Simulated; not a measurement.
# What CsPbF3 (Pm-3m) distorts into, part 2 of 3

Wanted: the energy along a soft mode of CsPbF3 (Pm-3m) and the structure at the end.

DFT PBEsol, scalar-relativistic, plane waves, PAW; PAW set soft_1.

So far, highest frequency on the path or at a solved wavevector (cm⁻¹): step 2 (phonons on a q mesh) 423. Also lowest frequency on the path (cm⁻¹): step 2 -68.3.

## Step 6: Relaxation from the frozen mode

Starting from the lowest point found, all atoms and the cell are let go, so that strain and other modes of the same symmetry can join in.

input.yaml

```yaml
crystal:
  lattice:
    - [-4.8142946559, 0.0, 0.0]
    - [0.0, -4.8142946559, -4.8142946559]
    - [0.0, -4.8142946559, 4.8142946559]
  atoms:
    - { symbol: Cs, position: [0.5, 0.0, 0.5] }
    - { symbol: Cs, position: [0.5, 0.5, 0.0] }
    - { symbol: Pb, position: [0.0, 0.5, 0.5] }
    - { symbol: Pb, position: [0.0, 0.0, 0.0] }
    - { symbol: F, position: [0.5, 0.5, 0.5] }
    - { symbol: F, position: [0.5, 0.0, 0.0] }
    - { symbol: F, position: [0.0, 0.2032641818, 0.2967358182] }
    - { symbol: F, position: [0.0, 0.7967358182, 0.7032641818] }
    - { symbol: F, position: [0.0, 0.2967358182, 0.7967358182] }
    - { symbol: F, position: [0.0, 0.7032641818, 0.2032641818] }
kpoints:
  mp_grid: { grid: [6, 4, 4] }
hamiltonian:
  xc: pbesol
  pseudopotentials: { kind: paw, paw: { folder: soft_1 }, xc_functional: pbe }
scf:
  occupations: { method: fixed }
output:
  forces: true
  stress: true
  eigenvalues: true
  write_density: true
  write_potential: true
  elf: true
  volumetric_format: npy
relax:
  adjacent_minimum: "off"
  f_tol: 0.002
  max_steps: 120
  cell: { stress_tol: 0.03 }
```

On the command line:

```
dft run input.yaml --threads 4 --pin off --max-ram 10240MiB --backend cpu --events-out ev --progress --plain --runs-dir out
```

Numbers of over 12 decimals in the logs are rounded to 6 here.

Log:

```text
[...]
Crystal: 10 atoms, lattice volume = 223.166 Å³
Basis set: ecut = 420 eV, 4301 PW (Γ), exchange–correlation on 72×96×96 points (8 copies of the dense FFT grid, shifted against one another)
Bands: 54, of which v1, the nominal top of the filled ones, is band 44 counted from 1 (43 counted from 0)
Symmetry: 16 space group operations
[...]
k-points: 24 of 96
[...]
SCF iter   1: F=—  HF=-39504.551260 eV  |F-HF|=—  |Δ(HF+E_count)|=         —  Δρ=1.25e-1  dr2=2.91e1  ethr=3.10e-3  ⟨swp⟩=5.2  Hψ=4964  notcnv=0  defer=162
[...]
SCF iter  10: F=-39496.957117 eV  HF=-39496.957117 eV  |F-HF|=1.38e-8  |Δ(HF+E_count)|=   4.18e-7  Δρ=1.60e-6  dr2=8.31e-9  ethr=1.14e-10  ⟨swp⟩=19.7  Hψ=11945  notcnv=0
SCF 1 converged in 10 iterations: F = -39496.957117 eV  dr2 = 8.31e-9
[...]
relax step   1: F+E_penalty+E_count = -39496.95711737 eV  Δ(F+E_penalty+E_count) = +0.000e0 eV  max|allowed force component| = 1.010e-2 eV/Å  Δτ_max = 0.0000 Å  P = -0.606 GPa  Ω = 223.166 Å³  (10 SCF iters, dr2 threshold 1.00e-7 eV, accepted)
Crystal: 10 atoms, lattice volume = 218.224 Å³
Basis set: ecut = 420 eV, 4233 PW (Γ), exchange–correlation on 72×96×96 points (8 copies of the dense FFT grid, shifted against one another)
[...]
iter 1 solved again at ethr=1.28e-5 eV; its pass at ethr=3.10e-3 eV (dr2=1.12e-2 eV) is discarded
[...]
SCF iter   6: F=-39496.977314 eV  HF=-39496.977314 eV  |F-HF|=5.46e-7  |Δ(HF+E_count)|=   1.11e-6  Δρ=2.46e-5  dr2=8.76e-7  ethr=1.14e-9  ⟨swp⟩=17.5  Hψ=11752  notcnv=0
SCF 2 converged in 6 iterations: F = -39496.977314 eV  dr2 = 8.76e-7
  Residual-converged pass: ⟨swp⟩=1.0  Hψ=1392  notcnv=0  max |occ|·‖R‖ = 7.1e-9 eV (tolerance 1.0e-8 eV)  dr2=8.76e-7  dr2_onsite=8.38e-8  max |Δocc| = 0.0e0
relax step   2: F+E_penalty+E_count = -39496.97731378 eV  Δ(F+E_penalty+E_count) = -2.020e-2 eV  max|allowed force component| = 1.918e-2 eV/Å  Δτ_max = 0.0150 Å  P = +0.357 GPa  Ω = 218.224 Å³  energy of the carried Pulay correction = +6.355e-3 eV  (6 SCF iters, dr2 threshold 1.00e-6 eV, accepted)
Crystal: 10 atoms, lattice volume = 219.519 Å³
Basis set: ecut = 420 eV, 4249 PW (Γ), exchange–correlation on 72×96×96 points (8 copies of the dense FFT grid, shifted against one another)
[...]
SCF iter   5: F=-39496.978224 eV  HF=-39496.978224 eV  |F-HF|=4.47e-8  |Δ(HF+E_count)|=   9.21e-7  Δρ=1.09e-5  dr2=2.50e-7  ethr=7.53e-10  ⟨swp⟩=16.7  Hψ=11701  notcnv=0
the search or the solves at the SCF's close seem to have found levels that the self-consistency loop had missed (the run counts 1). By its estimate they hold under 1e-12 electrons; where the run keeps them, the occupations were computed again with them
SCF 3 converged in 5 iterations: F = -39496.978224 eV  dr2 = 2.50e-7
relax step   3: F+E_penalty+E_count = -39496.97822433 eV  Δ(F+E_penalty+E_count) = -9.105e-4 eV  max|allowed force component| = 1.059e-2 eV/Å  Δτ_max = 0.0110 Å  P = +0.028 GPa  Ω = 219.519 Å³  energy of the carried Pulay correction = +4.676e-3 eV  (5 SCF iters, dr2 threshold 6.62e-7 eV, accepted)
[...]
relax step   4: F+E_penalty+E_count = -39496.97866834 eV  Δ(F+E_penalty+E_count) = -4.440e-4 eV  max|allowed force component| = 3.796e-3 eV/Å  Δτ_max = 0.0141 Å  P = -0.017 GPa  Ω = 219.513 Å³  energy of the carried Pulay correction = +4.683e-3 eV  (7 SCF iters, dr2 threshold 9.06e-9 eV, accepted)
[...]
relax step   5: F+E_penalty+E_count = -39496.97893225 eV  Δ(F+E_penalty+E_count) = -2.639e-4 eV  max|allowed force component| = 6.598e-4 eV/Å  Δτ_max = 0.0060 Å  P = -0.001 GPa  Ω = 219.355 Å³  energy of the carried Pulay correction = +4.887e-3 eV  (7 SCF iters, dr2 threshold 9.00e-10 eV, accepted)
[...]
relax step   6: F+E_penalty+E_count = -39496.97509559 eV  Δ(F+E_penalty+E_count) = +3.837e-3 eV  max|allowed force component| = 6.630e-4 eV/Å  Δτ_max = 0.0000 Å  P = -0.040 GPa  Ω = 219.355 Å³  stress off target by 6.15e-2 GPa  SCF on the basis re-selected at this cell (its energy is not comparable with the rows above)  (6 SCF iters)
[...]
relax step   7: F+E_penalty+E_count = -39496.97553399 eV  Δ(F+E_penalty+E_count) = -4.384e-4 eV  max|allowed force component| = 3.658e-5 eV/Å  Δτ_max = 0.0056 Å  P = -0.000 GPa  Ω = 219.079 Å³  energy of the carried Pulay correction = +3.548e-4 eV  (7 SCF iters, dr2 threshold 9.46e-9 eV, accepted)
[...]
SCF iter   5: F=-39496.975246 eV  HF=-39496.975246 eV  |F-HF|=1.46e-11  |Δ(HF+E_count)|=    0.00e0  Δρ=7.99e-8  dr2=8.14e-12  ethr=1.00e-12  ⟨swp⟩=17.3  Hψ=9101  notcnv=0
SCF 8 converged in 5 iterations: F = -39496.975246 eV  dr2 = 8.14e-12
relax step   8: F+E_penalty+E_count = -39496.97524571 eV  Δ(F+E_penalty+E_count) = +2.883e-4 eV  max|allowed force component| = 4.512e-5 eV/Å  Δτ_max = 0.0000 Å  P = -0.002 GPa  Ω = 219.079 Å³  stress off target by 3.34e-3 GPa  SCF on the basis re-selected at this cell (its energy is not comparable with the rows above)  (5 SCF iters)
[...]
SCF converged after 5 iterations
Free energy (F): -39496.975246 eV
[...]
Internal energy: -39496.975246 eV  (E = F + TS)
E sigma→0 (E₀):  -39496.975246 eV
Fermi energy:    5.426072 eV
[...]
--- Forces (eV/Å), atoms counted from 1 ---
  atom   1  Cs    -0.00000000    -0.00000000     0.00000000
  atom   2  Cs     0.00000000    -0.00000000     0.00000000
  atom   3  Pb    -0.00000000     0.00000000    -0.00000000
  atom   4  Pb    -0.00000000     0.00000000    -0.00000000
  atom   5  F      0.00000000     0.00000000     0.00000000
  atom   6  F      0.00000000     0.00000000     0.00000000
  atom   7  F      0.00000000     0.00000000    -0.00004512
  atom   8  F     -0.00000000    -0.00000000     0.00004512
  atom   9  F      0.00000000     0.00004512     0.00000000
  atom  10  F     -0.00000000    -0.00004512    -0.00000000
  max |Σ_I F_I| component: 6.22e-19 eV/Å
--- Stress (GPa, compression-positive) ---
       -0.000178       0.000000       0.000000
        0.000000      -0.003336      -0.000000
        0.000000      -0.000000      -0.003336
  P = ⅓ Tr σ = -0.0023 GPa (-0.023 kbar)
--- Band table (eV; the first three rows and the last of 24) ---
  k-point 0: bands = [... 40 lower, 2.2326, 2.2625, 2.3629, 4.5238, 9.3737, 9.3737, 10.2829, 10.3400, ... 6 higher]
  k-point 1: bands = [... 40 lower, 2.2182, 2.2438, 2.5208, 4.0694, 9.4951, 9.5993, 10.3249, 10.5243, ... 6 higher]
  k-point 2: bands = [... 40 lower, 2.1971, 2.1971, 3.1261, 3.1261, 9.8066, 9.8066, 10.2987, 10.2987, ... 6 higher]
  k-point 23: bands = [... 40 lower, 2.2581, 2.2581, 4.5751, 4.5751, 9.2054, 9.2054, 9.2245, 9.2245, ... 6 higher]
--- Relaxed structure (6 steps of the walk, 6 accepted, 2 SCFs on fresh bases) ---
  F+E_penalty+E_count = -39496.97524571 eV   max|allowed force component| = 4.512e-5 eV/Å   (the final SCF, on the basis selected at the relaxed cell)
  cell:  # Å, volume = 219.0793 Å³
    - [-4.855086, 0, 0]
    - [0, -4.749930, -4.749930]
    - [0, -4.749930, 4.749930]
  atoms:
    - { symbol: Cs, position: [0.5, 0.0, 0.5] }
    - { symbol: Cs, position: [0.5, 0.5, 0.0] }
    - { symbol: Pb, position: [0, 0.5, 0.5] }
    - { symbol: Pb, position: [0, 0, 0] }
    - { symbol: F, position: [0.5, 0.5, 0.5] }
    - { symbol: F, position: [0.5, 0, 0] }
    - { symbol: F, position: [0, 0.197900, 0.302100] }
    - { symbol: F, position: [0, 0.802100, 0.697900] }
    - { symbol: F, position: [0, 0.302100, 0.802100] }
    - { symbol: F, position: [0, 0.697900, 0.197900] }
```

Elapsed: 33 s, on 4 threads of Arm Neoverse V2, shared host; peak memory 0.76 GiB.

Relaxation path:

```csv
step,energy less that of the first step (eV),largest force component (eV/Å),pressure (GPa),volume (Å³)
1,0.0000,0.0101,-0.61,223.17
2,-0.0202,0.0192,0.36,218.22
3,-0.0211,0.0106,0.03,219.52
4,-0.0216,0.0038,-0.02,219.51
5,-0.0218,0.0007,0.00,219.36
6*,-0.0180,0.0007,-0.04,219.36
7,-0.0184,0.0000,0.00,219.08
8*,-0.0181,0.0000,0.00,219.08
```

Relaxation steps marked * repeat the geometry before them on a plane-wave basis chosen anew for their cell, so energy and pressure can jump there.

Forces are held to the 16 operations that the run works with; a distortion that breaks them can't arise in this run.

```csv
cell as run,before,after,change
a (Å),4.814,4.855,+0.8 %
b (Å),6.808,6.717,-1.3 %
c (Å),6.808,6.717,-1.3 %
volume (Å³/atom),22.32,21.91,-1.8 %
```

The atoms that moved most (Å, as changes of fractional coordinates times the final cell):

```csv
atom,dx,dy,dz,length
F10,0.000,0.051,0.000,0.051
F8,0.000,0.000,-0.051,0.051
F9,0.000,-0.051,0.000,0.051
F7,0.000,0.000,0.051,0.051
```

This step gave:

```
pressure          : -0.002283 GPa
gap on the k-mesh : 2.857 eV
volume per atom   : 21.91 Å³
```

Electrostatic potential energy in the ac plane at fractional y = 0.000, with atoms of Cs and Pb and F within 0.2 Å of it. With pseudopotentials it is smooth inside the atoms' cores, unlike the true potential.

Values in eV, 19 rows by 14 columns, each cell a mean:
```
-31 -35 -27  -2   7  -7 -31 -34 -24   4   4 -12 -34 -33
-34 -30 -13   2   8   7  -4  -9   1   9   6  -3 -22 -33
-14  -8   1   6   9  10  10  10  10   9   8   4  -2 -11
  4   5   6   8   9   9  10  10  10   9   9   7   6   4
  8   8   9   9   8   8   8   8   8   8   9   9   9   8
 10  10   9   8   7   5   3   2   3   6   8   9  10  10
 10  10   9   7   3  -5 -11 -12  -9  -1   5   8  10  10
 10  10   8   5  -4 -15 -18 -18 -18 -11   1   7   9  10
 10   9   8   3 -10 -18 -18 -17 -18 -17  -4   6   9  10
 10   9   8   2 -12 -19 -17 -16 -18 -17  -5   5   9  10
 10  10   8   4  -7 -18 -18 -18 -19 -14  -1   6   9  10
 10  10   9   6   0 -10 -15 -16 -14  -5   4   8   9  10
 10  10   9   8   6   2  -2  -4  -1   4   7   9  10  10
  9   9   9   9   8   7   6   6   6   7   8   9   9   9
  7   7   8   8   9   9   9   9   9   9   9   8   7   7
 -3   0   4   7   9  10  10  10  10   9   8   6   2  -2
-29 -21  -6   4   8   9   5   3   8   9   7   1 -13 -26
-34 -35 -22   0   7   0 -21 -26 -13   7   5  -8 -30 -35
-29 -34 -29  -4   6 -13 -34 -36 -29   1   3 -15 -34 -31
```
Columns run along a (4.9 Å; values clipped at the 3rd and 97th percentile), rows up along c (6.7 Å). Atoms in or near the plane, at fractional coordinates: Cs at (0.50, 0.50), Pb at (0.00, 0.00), F at (0.50, 0.00).

Valence density in the ac plane at fractional y = 0.000, with atoms of Cs and Pb and F within 0.2 Å of it. It is the smooth field of the valence electrons, not physical close to the nuclei.

Values in e/Å³, 19 rows by 14 columns, each cell a mean:
```
 6  4  2  0  0  2  6  8  4  1  0  1  3  5
 3  2  1  0  0  1  1  2  1  0  0  0  1  3
 1  1  0  0  0  0  0  0  0  0  0  0  0  1
 0  0  0  0  0  0  0  0  0  0  0  0  0  0
 0  0  0  0  0  0  0  0  0  0  0  0  0  0
 0  0  0  0  0  0  0  0  0  0  0  0  0  0
 0  0  0  0  0  0  1  1  1  0  0  0  0  0
 0  0  0  0  0  1  1  1  1  1  0  0  0  0
 0  0  0  0  1  1  0  0  1  1  0  0  0  0
 0  0  0  0  1  1  0  0  1  1  1  0  0  0
 0  0  0  0  1  1  1  1  1  1  0  0  0  0
 0  0  0  0  0  1  1  1  1  1  0  0  0  0
 0  0  0  0  0  0  0  0  0  0  0  0  0  0
 0  0  0  0  0  0  0  0  0  0  0  0  0  0
 0  0  0  0  0  0  0  0  0  0  0  0  0  0
 0  0  0  0  0  0  0  0  0  0  0  0  0  0
 2  1  1  0  0  0  1  1  1  0  0  0  1  2
 5  3  1  0  0  1  4  5  2  1  0  1  2  4
 7  5  2  1  0  2  9 12  5  1  0  1  3  6
```
Columns run along a (4.9 Å), rows up along c (6.7 Å). Atoms in or near the plane, at fractional coordinates: Cs at (0.50, 0.50), Pb at (0.00, 0.00), F at (0.50, 0.00).

ELF in the ac plane at fractional y = 0.000, with atoms of Cs and Pb and F within 0.2 Å of it. It is the smooth field of the valence electrons, not physical close to the nuclei.

Ten even steps from '0' (0.01) to '9' (0.89), each cell a mean:
```
02422887861440
34421688841354
44310355410244
21100001000012
00000011000000
10002677741000
10027999984000
00059998998200
00179953799400
00279831599500
00169976898300
00038999996100
10004899862000
00000233310000
11000000000001
33210133200133
45421578731345
13422788851342
01423876861430
```
Columns run along a (4.9 Å), rows up along c (6.7 Å). Atoms in or near the plane, at fractional coordinates: Cs at (0.50, 0.50), Pb at (0.00, 0.00), F at (0.50, 0.00).

The distorted start has space group P4/mbm; the relaxation ends in P4/mbm.

## Step 7: The new phase in its own primitive cell

The relaxed structure is symmetrised, reduced to its primitive cell and relaxed tightly, as its phonons need.

input.yaml

```yaml
crystal:
  lattice:
    - [6.7174159541, 0.0, 0.0]
    - [0.0, 6.7174159541, 0.0]
    - [0.0, 0.0, 4.8550860292]
  atoms:
    - { symbol: Cs, position: [0.0, 0.5, 0.5] }
    - { symbol: Cs, position: [0.5, 0.0, 0.5] }
    - { symbol: Pb, position: [0.5, 0.5, 0.0] }
    - { symbol: Pb, position: [0.0, 0.0, 0.0] }
    - { symbol: F, position: [0.5, 0.5, 0.5] }
    - { symbol: F, position: [0.0, 0.0, 0.5] }
    - { symbol: F, position: [0.1978997408, 0.3021002592, 0.0] }
    - { symbol: F, position: [0.8021002592, 0.6978997408, 0.0] }
    - { symbol: F, position: [0.3021002592, 0.8021002592, 0.0] }
    - { symbol: F, position: [0.6978997408, 0.1978997408, 0.0] }
kpoints:
  mp_grid: { grid: [4, 4, 6] }
hamiltonian:
  xc: pbesol
  pseudopotentials: { kind: paw, paw: { folder: soft_1 }, xc_functional: pbe }
scf:
  occupations: { method: fixed }
output:
  forces: true
  stress: true
  eigenvalues: true
relax:
  adjacent_minimum: "off"
  f_tol: 0.001
  max_steps: 60
  cell: { stress_tol: 0.01 }
```

Log:

```text
[...]
Crystal: 10 atoms, lattice volume = 219.079 Å³
Basis set: ecut = 420 eV, 4241 PW (Γ), exchange–correlation on 90×90×72 points (8 copies of the dense FFT grid, shifted against one another)
Bands: 54, of which v1, the nominal top of the filled ones, is band 44 counted from 1 (43 counted from 0)
Symmetry: 16 space group operations
[...]
k-points: 24 of 96
[...]
- { symbol: Cs, position: [0.5, 0.0, 0.5] }
    - { symbol: Pb, position: [0.5, 0.5, 0.0] }
    - { symbol: Pb, position: [0.0, 0.0, 0.0] }
    - { symbol: F, position: [0.5, 0.5, 0.5] }
    - { symbol: F, position: [0.0, 0.0, 0.5] }
    - { symbol: F, position: [0.1978997408, 0.3021002592, 0.0] }
    - { symbol: F, position: [0.8021002592, 0.6978997408, 0.0] }
    - { symbol: F, position: [0.3021002592, 0.8021002592, 0.0] }
    - { symbol: F, position: [0.6978997408, 0.1978997408, 0.0] }
[key lines of the parts left out:]
SCF converged after 7 iterations
Free energy (F): -39496.975246 eV
Fermi energy:    5.426072 eV
P = ⅓ Tr σ = -0.0023 GPa (-0.023 kbar)
```

Elapsed: 9.5 s, on 4 threads; peak memory 0.74 GiB; 37 s of CPU time.

Little changed from the start: no atom moved by 0.005 Å and no cell edge by 0.1 %.

This step gave:

* direct gap on mesh: 2.857 eV

The largest force component left is 0.032 meV/Å and the pressure is -0.002 GPa, within the tolerances set. The cell now holds 21.91 Å³/atom.

[end of part 2 of 3]

[Logs are printed without paths, hosts, clocks, repeated set-up lines and the standing remarks that a program may print on its own settings, such as how far it seeks lower states.]

[Hosts, paths, dates, database ids (printed as entryN), source tags and the programs' standing remarks are cut or masked in the printed files.]
